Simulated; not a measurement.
## The substitutional impurity Te_O in Li2O (Fm-3m) at charge +1

Wanted: the geometry of Te_O at charge +1 in Li2O (Fm-3m), and the states that it brings. We take a cell of 81 host atoms with 1 O taken out and 1 Te put in.

Method: plane-wave PAW DFT, PBEsol and r2SCAN; relaxation and single points of a defect supercell at fixed charge in a uniform background.

### Step 1. Starting point

The cell holds 81 atoms: 54 Li, 26 O and 1 Te. Its edges and angles: a = 9.712 Å, b = 9.712 Å, c = 9.712 Å, α = 60.0°, β = 60.0°, γ = 60.0°. It derives from Li2O (space group Fm-3m). Nearest the centre at fractional (0.667, 0.333, 0.667): Te72 at 0.00 Å, Li62 at 1.98 Å, Li44 at 1.98 Å, Li58 at 1.98 Å, Li40 at 1.98 Å, Li31 at 1.98 Å, Li68 at 1.98 Å, Li34 at 1.98 Å. The cell carries charge +1.

As a file:

```xyz
81
Lattice="0.0000 6.8672 6.8672 6.8672 0.0000 6.8672 6.8672 6.8672 0.0000" Properties=species:S:1:pos:R:3 pbc="T T T"
Li    3.4336    3.4336    3.4336
Li    1.1445    1.1445    1.1445
O     0.0000    0.0000    0.0000
Li    5.7227    5.7227    3.4336
Li    3.4336    3.4336    1.1445
O     2.2891    2.2891    0.0000
Li    8.0117    8.0117    3.4336
Li    5.7227    5.7227    1.1445
O     4.5781    4.5781    0.0000
Li    5.7227    3.4336    5.7227
Li    3.4336    1.1445    3.4336
O     2.2891    0.0000    2.2891
Li    8.0117    5.7227    5.7227
Li    5.7227    3.4336    3.4336
O     4.5781    2.2891    2.2891
Li   10.3008    8.0117    5.7227
Li    8.0117    5.7227    3.4336
O     6.8672    4.5781    2.2891
Li    8.0117    3.4336    8.0117
Li    5.7227    1.1445    5.7227
O     4.5781    0.0000    4.5781
Li   10.3008    5.7227    8.0117
Li    8.0117    3.4336    5.7227
O     6.8672    2.2891    4.5781
Li   12.5898    8.0117    8.0117
Li   10.3008    5.7227    5.7227
O     9.1563    4.5781    4.5781
Li    3.4336    5.7227    5.7227
Li    1.1445    3.4336    3.4336
O     0.0000    2.2891    2.2891
Li    5.7227    8.0117    5.7227
Li    3.4336    5.7227    3.4336
O     2.2891    4.5781    2.2891
Li    8.0117   10.3008    5.7227
Li    5.7227    8.0117    3.4336
O     4.5781    6.8672    2.2891
Li    5.7227    5.7227    8.0117
Li    3.4336    3.4336    5.7227
O     2.2891    2.2891    4.5781
Li    8.0117    8.0117    8.0117
Li    5.7227    5.7227    5.7227
O     4.5781    4.5781    4.5781
Li   10.3008   10.3008    8.0117
Li    8.0117    8.0117    5.7227
O     6.8672    6.8672    4.5781
Li    8.0117    5.7227   10.3008
Li    5.7227    3.4336    8.0117
O     4.5781    2.2891    6.8672
Li   10.3008    8.0117   10.3008
Li    8.0117    5.7227    8.0117
O     6.8672    4.5781    6.8672
Li   12.5898   10.3008   10.3008
Li   10.3008    8.0117    8.0117
O     9.1563    6.8672    6.8672
Li    3.4336    8.0117    8.0117
Li    1.1445    5.7227    5.7227
O     0.0000    4.5781    4.5781
Li    5.7227   10.3008    8.0117
Li    3.4336    8.0117    5.7227
O     2.2891    6.8672    4.5781
Li    8.0117   12.5898    8.0117
Li    5.7227   10.3008    5.7227
O     4.5781    9.1563    4.5781
Li    5.7227    8.0117   10.3008
Li    3.4336    5.7227    8.0117
O     2.2891    4.5781    6.8672
Li    8.0117   10.3008   10.3008
Li    5.7227    8.0117    8.0117
O     4.5781    6.8672    6.8672
Li   10.3008   12.5898   10.3008
Li    8.0117   10.3008    8.0117
Te    6.8672    9.1563    6.8672
Li    8.0117    8.0117   12.5898
Li    5.7227    5.7227   10.3008
O     4.5781    4.5781    9.1563
Li   10.3008   10.3008   12.5898
Li    8.0117    8.0117   10.3008
O     6.8672    6.8672    9.1563
Li   12.5898   12.5898   12.5898
Li   10.3008   10.3008   10.3008
O     9.1563    9.1563    9.1563
```

The host's dielectric constants go in as inputs: 2.94 for the electrons alone, 7.44 with the ions, from a response run on this crystal (DFPT, PBEsol) at that run's own cell.

The cell's shortest repeat is 9.7 Å.

The total moment is held at 1 μB.

### Step 2. Relaxation, PBEsol

Each atom starts 0.05 Å or so off its site in a random direction: a symmetric start keeps its symmetry, and would miss off-centre moves and Jahn–Teller distortions. Forces are taken at one point at (¼, ¼, ¼). The cell holds 1 electron fewer than the neutral one, with a uniform background that keeps it neutral on the whole. The electron count is odd, so at least one spin is unpaired; this run locks the moment at 1 μB.

qp1_M1.relax/input.yaml

```yaml
crystal:
  lattice:
    - [0.0, 2.28906309, 2.28906309]
    - [2.28906309, 0.0, 2.28906309]
    - [2.28906309, 2.28906309, 0.0]
  atoms:
    - { symbol: Li, position: [0.75, 0.75, 0.75] }
    - { symbol: Li, position: [0.25, 0.25, 0.25] }
    - { symbol: O, position: [0.0, 0.0, 0.0] }
  supercell: [3, 3, 3]
  defects: [{ substitution: { at: 71, symbol: Te } }]
total_charge: 1
basis:
  ecutwfc: 420
  xc_grid: 2
hamiltonian:
  xc: pbesol
  pseudopotentials: { kind: paw, paw: { folder: soft_1 }, xc_functional: pbe }
kpoints:
  mp_grid: { grid: [1, 1, 1], shift: [0.25, 0.25, 0.25] }
magnetization:
  spin_polarized: true
  initial_magnetization: 1
  spin_locking: { lock_magnetization: hard }
scf:
  occupations: { method: fixed }
  max_iter: 80
output:
  forces: true
  charged_corrections: { epsilon: 2.94, static_epsilon: 7.44 }
relax:
  f_tol: 0.02
  max_steps: 80
  random_displacement: { amplitude: 0.05, seed: 892 }
checkpoint:
  write: "../qp1_M1.relax.run"
  compress: false
  write_wavefunctions: true
  write_every: 100000
```

Command:

```console
> dft run input.yaml --threads 4 --pin off --max-ram 7536MiB --backend cpu --events-out ev --progress --plain --runs-dir out
```

Numbers of over 12 decimals in the logs are rounded to 6 here.

Log:

```text
[... repeated set-up lines and file paths are left out, and long positions are rounded to six places ...]
Engine: dft, aarch64-unknown-linux-gnu
Pseudopotentials: kind: paw
Pseudopotential: Li, paw, valence charge 3, recommended cutoff 420 eV (normal), soft_1/Li.paw
Pseudopotential: O, paw, valence charge 6, recommended cutoff 420 eV (normal), soft_1/O.paw
Pseudopotential: Te, paw, valence charge 16, recommended cutoff 420 eV (normal), soft_1/Te.paw
Functional definition: PBEsol
  exchange = pbesol_x
  correlation = pbesol_c
Crystal: 81 atoms, lattice volume = 647.690 Å³
Basis set: ecut = 420 eV, 12627 PW (Γ), exchange–correlation on 144×144×144 points (8 copies of the dense FFT grid, shifted against one another)
Bands: 248, of which v1, the nominal top of the filled ones, is band 167 counted from 1 (166 counted from 0)
Symmetry: 1 space group operations
k-points: 1
Non-local potential: Li, projectors of the file, l = 0: 3, l = 1: 2, l = 2: 1
Non-local potential: O, projectors of the file, l = 0: 2, l = 1: 2, l = 2: 1
Non-local potential: Te, projectors of the file, l = 0: 2, l = 1: 2, l = 2: 2, l = 3: 1
PAW form: soft (Blöchl's): semilocal exchange-correlation on the pseudo side does not see the compensation charge
PAW frozen core: O, regenerated for the run's functional, and the local potential with it (the file was generated under x = pbe(κ = 0.804, μ = 0.219515), c = pbe(β = 0.066725))
PAW frozen core: Te, regenerated for the run's functional, and the local potential with it (the file was generated under x = pbe(κ = 0.804, μ = 0.219515), c = pbe(β = 0.066725))
PAW one-centre angular grid: Li, 110 points (default); XC on 64 Gauss nodes
PAW one-centre angular grid: O, 110 points (default); XC on 64 Gauss nodes
PAW one-centre angular grid: Te, 590 points (default); XC on 64 Gauss nodes
Initial density: superposition of atomic densities (chi_scale 0.1, normalization cell, long waves kept (reshape's long-wave potential 0.85 eV rms))
Starting moments: Σ|m| = 1 μB on 81 of 81 sites
Initial wavefunctions: pseudopotential atomic-orbital guess
Functional: x = pbesol(κ = 0.804, μ = 0.123457), c = pbesol(β = 0.046)
SCF iter   1: F=—  HF=-32528.685772 eV  |F-HF|=—  |Δ(HF+E_count)|=         —  Δρ=3.35e-2 (↑2.96e-2 ↓3.35e-2)  dr2=4.36e1  dr2_m=1.39e-1  M=1.000 μB ∫|m|=1.017 μB  β_m=0.30  ethr=3.10e-3  ⟨swp⟩=6.0  Hψ=1652  notcnv=0  defer=158
preconditioner: auto → Resta (q_TF=auto, 2.442 Å⁻¹)  ε∞=3.0  [insulator: Δε(μ)=0.105 eV  Ē_g=15.147 eV  n_scr=168 (ndim 8)  ℏωp=21.4 eV  f_vac=0.000  ε∞_Penn≈3.0]
spin=Collinear: Resta preconditioning applied to the charge; magnetization (m = ρ↑ − ρ↓) channel mixes plain (no charge-response kernel on spin).
SCF iter   2: F=—  HF=-32521.500959 eV  |F-HF|=—  |Δ(HF+E_count)|=    7.18e0  Δρ=2.20e-2 (↑1.99e-2 ↓2.20e-2)  dr2=1.88e1  dr2_m=5.50e-2  M=1.000 μB ∫|m|=1.029 μB  β_m=0.55  ethr=3.10e-3  ⟨swp⟩=4.0  Hψ=833  notcnv=0  defer=158
SCF iter   3: F=—  HF=-32519.019187 eV  |F-HF|=—  |Δ(HF+E_count)|=    2.48e0  Δρ=2.23e-2 (↑1.17e-2 ↓2.23e-2)  dr2=7.65e0  dr2_m=3.18e-1  M=1.000 μB ∫|m|=1.161 μB  β_m=0.48  ethr=3.10e-3  ⟨swp⟩=5.0  Hψ=612  notcnv=0  defer=156
SCF iter   4: F=—  HF=-32518.400081 eV  |F-HF|=—  |Δ(HF+E_count)|=   6.19e-1  Δρ=1.14e-2 (↑4.89e-3 ↓1.14e-2)  dr2=1.75e0  dr2_m=1.48e-1  M=1.000 μB ∫|m|=1.204 μB  β_m=0.48  ethr=2.30e-3  ⟨swp⟩=3.0  Hψ=735  notcnv=0  defer=159
SCF iter   5: F=—  HF=-32518.187145 eV  |F-HF|=—  |Δ(HF+E_count)|=   2.13e-1  Δρ=7.31e-3 (↑3.65e-3 ↓7.31e-3)  dr2=5.26e-1  dr2_m=7.15e-2  M=1.000 μB ∫|m|=1.142 μB  β_m=0.53  ethr=5.24e-4  ⟨swp⟩=2.5  Hψ=520  notcnv=0  defer=159
SCF iter   6: F=—  HF=-32518.245650 eV  |F-HF|=—  |Δ(HF+E_count)|=   5.85e-2  Δρ=7.32e-3 (↑2.49e-3 ↓7.32e-3)  dr2=6.64e-1  dr2_m=6.41e-2  M=1.000 μB ∫|m|=1.160 μB  β_m=0.46  ethr=1.58e-4  ⟨swp⟩=3.0  Hψ=565  notcnv=0  defer=159
SCF iter   7: F=—  HF=-32518.196159 eV  |F-HF|=—  |Δ(HF+E_count)|=   4.95e-2  Δρ=3.56e-3 (↑9.90e-4 ↓3.56e-3)  dr2=1.32e-1  dr2_m=1.57e-2  M=1.000 μB ∫|m|=1.135 μB  β_m=0.45  ethr=1.58e-4  ⟨swp⟩=3.0  Hψ=391  notcnv=0  defer=159
SCF iter   8: F=—  HF=-32518.188691 eV  |F-HF|=—  |Δ(HF+E_count)|=   7.47e-3  Δρ=2.26e-3 (↑6.29e-4 ↓2.26e-3)  dr2=3.64e-2  dr2_m=7.20e-3  M=1.000 μB ∫|m|=1.130 μB  β_m=0.48  ethr=3.96e-5  ⟨swp⟩=2.5  Hψ=567  notcnv=0  defer=159
SCF iter   9: F=—  HF=-32518.189430 eV  |F-HF|=—  |Δ(HF+E_count)|=   7.39e-4  Δρ=1.55e-3 (↑3.21e-4 ↓1.55e-3)  dr2=2.06e-2  dr2_m=3.54e-3  M=1.000 μB ∫|m|=1.139 μB  β_m=0.52  ethr=1.09e-5  ⟨swp⟩=3.0  Hψ=518  notcnv=0  defer=159
SCF iter  10: F=—  HF=-32518.189652 eV  |F-HF|=—  |Δ(HF+E_count)|=   2.22e-4  Δρ=1.24e-3 (↑2.59e-4 ↓1.24e-3)  dr2=1.24e-2  dr2_m=2.11e-3  M=1.000 μB ∫|m|=1.138 μB  β_m=0.53  ethr=6.19e-6  ⟨swp⟩=3.5  Hψ=520  notcnv=0  defer=159
SCF iter  11: F=—  HF=-32518.189406 eV  |F-HF|=—  |Δ(HF+E_count)|=   2.47e-4  Δρ=9.59e-4 (↑1.34e-4 ↓9.59e-4)  dr2=6.78e-3  dr2_m=1.38e-3  M=1.000 μB ∫|m|=1.139 μB  β_m=0.45  ethr=3.72e-6  ⟨swp⟩=2.5  Hψ=371  notcnv=0  defer=159
SCF iter  12: F=—  HF=-32518.189979 eV  |F-HF|=—  |Δ(HF+E_count)|=   5.73e-4  Δρ=4.99e-4 (↑9.08e-5 ↓4.99e-4)  dr2=1.77e-3  dr2_m=3.68e-4  M=1.000 μB ∫|m|=1.138 μB  β_m=0.51  ethr=2.04e-6  ⟨swp⟩=1.0  Hψ=429  notcnv=0  defer=159
SCF iter  13: F=—  HF=-32518.189959 eV  |F-HF|=—  |Δ(HF+E_count)|=   1.98e-5  Δρ=1.14e-4 (↑3.33e-5 ↓1.14e-4)  dr2=9.25e-5  dr2_m=1.96e-5  M=1.000 μB ∫|m|=1.138 μB  β_m=0.57  ethr=5.31e-7  ⟨swp⟩=1.5  Hψ=347  notcnv=0  defer=159
SCF iter  14: F=—  HF=-32518.189963 eV  |F-HF|=—  |Δ(HF+E_count)|=   3.77e-6  Δρ=8.19e-5 (↑1.23e-5 ↓8.19e-5)  dr2=5.45e-5  dr2_m=9.58e-6  M=1.000 μB ∫|m|=1.138 μB  β_m=0.58  ethr=2.78e-8  ⟨swp⟩=2.0  Hψ=474  notcnv=0  defer=159
SCF iter  15: F=—  HF=-32518.189963 eV  |F-HF|=—  |Δ(HF+E_count)|=   4.58e-7  Δρ=9.71e-5 (↑6.86e-6 ↓9.71e-5)  dr2=6.93e-5  dr2_m=1.37e-5  M=1.000 μB ∫|m|=1.138 μB  β_m=0.45  ethr=1.64e-8  ⟨swp⟩=1.0  Hψ=346  notcnv=0  defer=159
SCF iter  16: F=—  HF=-32518.189962 eV  |F-HF|=—  |Δ(HF+E_count)|=   1.02e-6  Δρ=3.55e-5 (↑4.09e-6 ↓3.55e-5)  dr2=9.56e-6  dr2_m=1.84e-6  M=1.000 μB ∫|m|=1.138 μB  β_m=0.55  ethr=3.00e-9  ⟨swp⟩=2.0  Hψ=1013  notcnv=0
SCF iter  17: F=—  HF=-32518.189962 eV  |F-HF|=—  |Δ(HF+E_count)|=   1.30e-7  Δρ=1.93e-5 (↑2.19e-6 ↓1.93e-5)  dr2=2.60e-6  dr2_m=5.40e-7  M=1.000 μB ∫|m|=1.138 μB  β_m=0.43  ethr=2.87e-9  ⟨swp⟩=2.5  Hψ=725  notcnv=0
SCF iter  18: F=—  HF=-32518.189962 eV  |F-HF|=—  |Δ(HF+E_count)|=   5.25e-8  Δρ=4.72e-6 (↑7.80e-7 ↓4.72e-6)  dr2=1.59e-7  dr2_m=3.56e-8  M=1.000 μB ∫|m|=1.138 μB  β_m=0.57  ethr=7.81e-10  ⟨swp⟩=2.0  Hψ=825  notcnv=0
[...]
relax step   4: F+E_penalty+E_count = -32526.66814284 eV  Δ(F+E_penalty+E_count) = -7.482e-2 eV  max|allowed force component| = 6.626e-1 eV/Å  Δτ_max = 0.2000 Å  (8 SCF iters, dr2 threshold 1.47e-5 eV, accepted)
relax step   5: F+E_penalty+E_count = -32526.91689371 eV  Δ(F+E_penalty+E_count) = -2.488e-1 eV  max|allowed force component| = 1.049e-1 eV/Å  Δτ_max = 0.1143 Å  (9 SCF iters, dr2 threshold 2.74e-5 eV, accepted)
relax step   6: F+E_penalty+E_count = -32526.92403721 eV  Δ(F+E_penalty+E_count) = -7.143e-3 eV  max|allowed force component| = 3.088e-2 eV/Å  Δτ_max = 0.0200 Å  (8 SCF iters, dr2 threshold 6.88e-7 eV, accepted)
SCF iter   1: F=—  HF=-32526.924536 eV  |F-HF|=—  |Δ(HF+E_count)|=         —  Δρ=2.48e-4 (↑1.95e-4 ↓2.48e-4)  dr2=9.54e-4  dr2_m=1.75e-5  M=1.000 μB ∫|m|=1.119 μB  β_m=0.30  ethr=2.82e-6  ⟨swp⟩=5.0  Hψ=881  notcnv=0  defer=159
SCF iter   2: F=—  HF=-32526.924496 eV  |F-HF|=—  |Δ(HF+E_count)|=   4.01e-5  Δρ=1.52e-4 (↑1.30e-4 ↓1.52e-4)  dr2=3.42e-4  dr2_m=4.20e-6  M=1.000 μB ∫|m|=1.119 μB  β_m=0.48  ethr=2.86e-7  ⟨swp⟩=2.0  Hψ=630  notcnv=0  defer=156
SCF iter   3: F=—  HF=-32526.924533 eV  |F-HF|=—  |Δ(HF+E_count)|=   3.70e-5  Δρ=8.89e-5 (↑4.54e-5 ↓8.89e-5)  dr2=1.01e-4  dr2_m=6.25e-6  M=1.000 μB ∫|m|=1.118 μB  β_m=0.47  ethr=1.03e-7  ⟨swp⟩=2.0  Hψ=567  notcnv=0  defer=154
SCF iter   4: F=—  HF=-32526.924527 eV  |F-HF|=—  |Δ(HF+E_count)|=   6.12e-6  Δρ=5.03e-5 (↑2.11e-5 ↓5.03e-5)  dr2=3.19e-5  dr2_m=2.32e-6  M=1.000 μB ∫|m|=1.118 μB  β_m=0.44  ethr=3.04e-8  ⟨swp⟩=2.0  Hψ=549  notcnv=0  defer=154
SCF iter   5: F=—  HF=-32526.925187 eV  |F-HF|=—  |Δ(HF+E_count)|=   6.61e-4  Δρ=1.10e-5 (↑9.49e-6 ↓1.10e-5)  dr2=2.18e-6  dr2_m=3.66e-8  M=1.000 μB ∫|m|=1.118 μB  β_m=0.50  ethr=9.58e-9  ⟨swp⟩=2.0  Hψ=545  notcnv=0  defer=154
SCF iter   6: F=—  HF=-32526.925187 eV  |F-HF|=—  |Δ(HF+E_count)|=   5.94e-8  Δρ=3.42e-6 (↑3.02e-6 ↓3.42e-6)  dr2=2.10e-7  dr2_m=4.90e-9  M=1.000 μB ∫|m|=1.118 μB  β_m=0.61  ethr=6.54e-10  ⟨swp⟩=2.0  Hψ=567  notcnv=0  defer=154
iter 7 did not close the SCF: its close was put off for a magnetic moment that had not settled (scf_convergence_deferred on its scf_iter line)
SCF iter   7: F=-32526.925187 eV  HF=-32526.925187 eV  |F-HF|=1.81e-8  |Δ(HF+E_count)|=   2.38e-8  Δρ=1.68e-6 (↑1.50e-6 ↓1.68e-6)  dr2=5.14e-8  dr2_m=1.00e-9  M=1.000 μB ∫|m|=1.118 μB  β_m=0.60  ethr=3.00e-11  ⟨swp⟩=4.0  Hψ=1225  notcnv=0
SCF iter   8: F=-32526.925187 eV  HF=-32526.925187 eV  |F-HF|=1.01e-9  |Δ(HF+E_count)|=   3.75e-9  Δρ=3.64e-7 (↑3.15e-7 ↓3.64e-7)  dr2=2.08e-9  dr2_m=4.35e-11  M=1.000 μB ∫|m|=1.118 μB  ethr=1.54e-11  ⟨swp⟩=1.5  Hψ=1072  notcnv=0
SCF 7 converged in 8 iterations: F = -32526.925187 eV  dr2 = 2.08e-9
relax step   7: F+E_penalty+E_count = -32526.92518748 eV  Δ(F+E_penalty+E_count) = -1.150e-3 eV  max|allowed force component| = 8.206e-3 eV/Å  Δτ_max = 0.0073 Å  (8 SCF iters, accepted)
NSCF: frozen V_eff on 1 k-points
the band table was solved once a step of the walk had ended and its energy, with any forces and stress, was formed, with the checks that follow a solve (2417 applications of the Hamiltonian). They found nothing against the state; [...]
SCF converged after 8 iterations
Stability checked in part: among states of this total moment the steps that led to this state did not find it unstable. No probe was made; neither looks for a lower state of another moment (fixed_total_moment; see scf.lower_state_search)
Magnetization: 1.0000 μB (167.0000 up, 166.0000 down)
Absolute magnetization: 1.1080 μB (∫|ρ↑−ρ↓|, with the PAW one-centre terms)
Spin contamination: 0.0017 ħ² per cell (⟨S²⟩ above its minimum at these occupations)
Per-site moments (μB) at R_I (Å): [(0.00139756, 0.810471), (-6.519508128500002e-6, 0.806248), (-4.2828956347250426e-6, 0.795673), [... 78 left out ...]
Free energy (F): -32526.925187 eV
Harris-Foulkes:  -32526.925187 eV  (|F-HF|=1.01e-9)
Internal energy: -32526.925187 eV  (E = F + TS)
E sigma→0 (E₀):  -32526.925187 eV
Fermi energy:    4.459215 (↑ 4.335385, ↓ 4.459215) eV
--- Per-component energies (eV) ---
  E_band       = -4747.501845
  E_kinetic    = 5544.942738
  E_local      = -16459.742372  (includes V_loc(G=0)·N_el)
  E_nonlocal   = 410.864143
  E_hartree    = 5669.403521
  E_xc         = -2492.312269
  E_vxc        = -3154.662404  (∫ρ·V_xc dr)
  E_paw        = -9906.690891  (= ΣΔE_a)
  E_vpaw       = -2427.746789  (= ΣTr[D̂ρ^β])
  E_aug_tail   = 0.035637  (compensation charges beyond the density's cutoff)
  E_ewald      = -15294.717991
  E_core_change = 1.292297  (= ΣΔE_core)
  E_smearing   = -0.000000  (= −TS)
  E_closure    = -0.000000  (closes the sum)
  E_deformation_potential = 18.309018  (in the stress; not in F)
  Σ components = -32526.925187   (vs F -32526.925187, Δ=0.00e0)
--- Forces (eV/Å), atoms counted from 1 ---
  atom   1  Li    -0.00103618    -0.00514700    -0.00138321
  atom   2  Li    -0.00139700    -0.00269441    -0.00242564
  [... 28 atoms left out ...]
  atom  31  Li     0.00481733     0.00382570    -0.00288062
  [... 2 atoms left out ...]
  atom  34  Li    -0.00039071     0.00212168     0.00130641
  [... 5 atoms left out ...]
  atom  40  Li    -0.00192075     0.00243316    -0.00390011
  [... 3 atoms left out ...]
  atom  44  Li     0.00317357     0.00203063    -0.00288795
  [... 13 atoms left out ...]
  atom  58  Li    -0.00019925     0.00531242     0.00092411
  [... 3 atoms left out ...]
  atom  62  Li     0.00178304    -0.00100071     0.00003744
  [... 3 atoms left out ...]
  atom  66  O      0.00210205     0.00203232     0.00533860
  [... 1 atom left out ...]
  atom  68  Li    -0.00154950    -0.00598239     0.00108534
  [... 2 atoms left out ...]
  atom  71  Li    -0.00506068    -0.00504343     0.00029038
  atom  72  Te    -0.00696126    -0.00122989     0.00530479
  [... 9 atoms left out ...]
  max |Σ_I F_I| component: 1.21e-5 eV/Å
--- Charged-cell corrections in eV (Makov–Payne, q = +1.000 e, ε = 7.440) ---
  F (periodic)     = -32526.925187  (uncorrected; the corrections below are reported, never added to it)
  E_corr1          = +0.323047  (monopole, q²α_M/2εL)
  F Makov-Payne    = -32526.602140  (F + E_corr1; no measured alignment; for a localised charge, not one spread in a band: unchecked)
  no potential alignment in this run, which stands beside a crystal: run the host's input off dft write-host-input, and read the two finished runs by dft place-levels (neither reads a slab, a wire or a sheet, whose cell leaves a vacuum)
--- Band table (eV) ---
  k-point 0 ↑: bands = ["-38.8946", "-38.8756", "-38.8360", "-38.8149", [... 240 left out ...] "16.6371", "16.6422", "16.6488", "16.8385"]
  k-point 0 ↓: bands = ["-38.8920", "-38.8713", "-38.8343", "-38.8140", [... 240 left out ...] "16.6455", "16.6501", "16.6809", "16.8484"]
--- Relaxed structure (7 steps of the walk, 7 accepted, 0 SCFs on fresh bases) ---
  F+E_penalty+E_count = -32526.92518748 eV   max|allowed force component| = 8.206e-3 eV/Å
  atoms:
    - { symbol: Li, position: [0.251808, 0.247946, 0.251132] }
    - { symbol: Li, position: [0.085837, 0.079271, 0.084224] }
    [... 28 atoms left out ...]
    - { symbol: Li, position: [0.567697, 0.232198, 0.566226] }
    [... 2 atoms left out ...]
    - { symbol: Li, position: [0.570169, 0.229096, 0.972877] }
    [... 5 atoms left out ...]
    - { symbol: Li, position: [0.564664, 0.632529, 0.569832] }
    [... 3 atoms left out ...]
    - { symbol: Li, position: [0.364533, 0.438398, 0.759836] }
    [... 13 atoms left out ...]
    - { symbol: Li, position: [0.969370, 0.227019, 0.572895] }
    [... 3 atoms left out ...]
    - { symbol: Li, position: [0.770014, 0.032570, 0.763074] }
    [... 3 atoms left out ...]
    - { symbol: O, position: [0.667603, 0.332080, 0.008543] }
    [... 1 atom left out ...]
    - { symbol: Li, position: [0.764341, 0.435221, 0.361438] }
    [... 2 atoms left out ...]
    - { symbol: Li, position: [0.767125, 0.432805, 0.766923] }
    - { symbol: Te, position: [0.666732, 0.332500, 0.667325] }
    [... 9 atoms left out ...]
```

Wall time 2.5 min (4 threads of Arm Neoverse V1, shared host); peak memory 2 GiB.

Step by step:

| step | energy less that of the first step (eV) | largest force component (eV/Å) |
| --- | --- | --- |
| 1 | 0.0000 | 4.3301 |
| 2 | -6.3421 | 2.0152 |
| 3 | -8.4034 | 0.4849 |
| 4 | -8.4782 | 0.6626 |
| 5 | -8.7269 | 0.1049 |
| 6 | -8.7341 | 0.0309 |
| 7 | -8.7352 | 0.0082 |

The atoms that moved most (Å, from the sites as typed, ahead of the random displacement, the mean shift of all atoms taken out):

```
atom      dx      dy      dz  length
Li34   0.249   0.292  -0.232   0.449
Li68  -0.245  -0.284   0.227   0.439
Li44   0.224  -0.294  -0.207   0.424
Li58  -0.222   0.287   0.206   0.417
Li71   0.234   0.230   0.230   0.401
Li40   0.252  -0.225   0.211   0.398
Li31  -0.233  -0.229  -0.228   0.398
Li62  -0.252   0.224  -0.210   0.397
```

The largest force component ends at 0.0082 eV/Å, within the tolerance of 0.02 eV/Å. The energy fell by 8.74 eV, counted from the randomly displaced start.

Neighbours of Te72 at the end:

```
atom  distance (Å)
Li62         2.379
Li40         2.379
Li71         2.381
Li31         2.382
Li44         2.397
Li58         2.400
Li34         2.423
Li68         2.426
```

[end of part 1 of 2]

[Logs are printed without paths, hosts, clocks, repeated set-up lines and the standing remarks that a program may print on its own settings, such as how far it seeks lower states.]

[Hosts, paths, dates, database ids (printed as entryN), source tags and the programs' standing remarks are cut or masked in the printed files.]

[A defect's name tells the site on which it was built; relaxed atoms can leave that site.]

[For some hosts the program warned that the k-mesh of the response run may be too coarse for force constants and the static dielectric constant; such warnings are not shown here.]
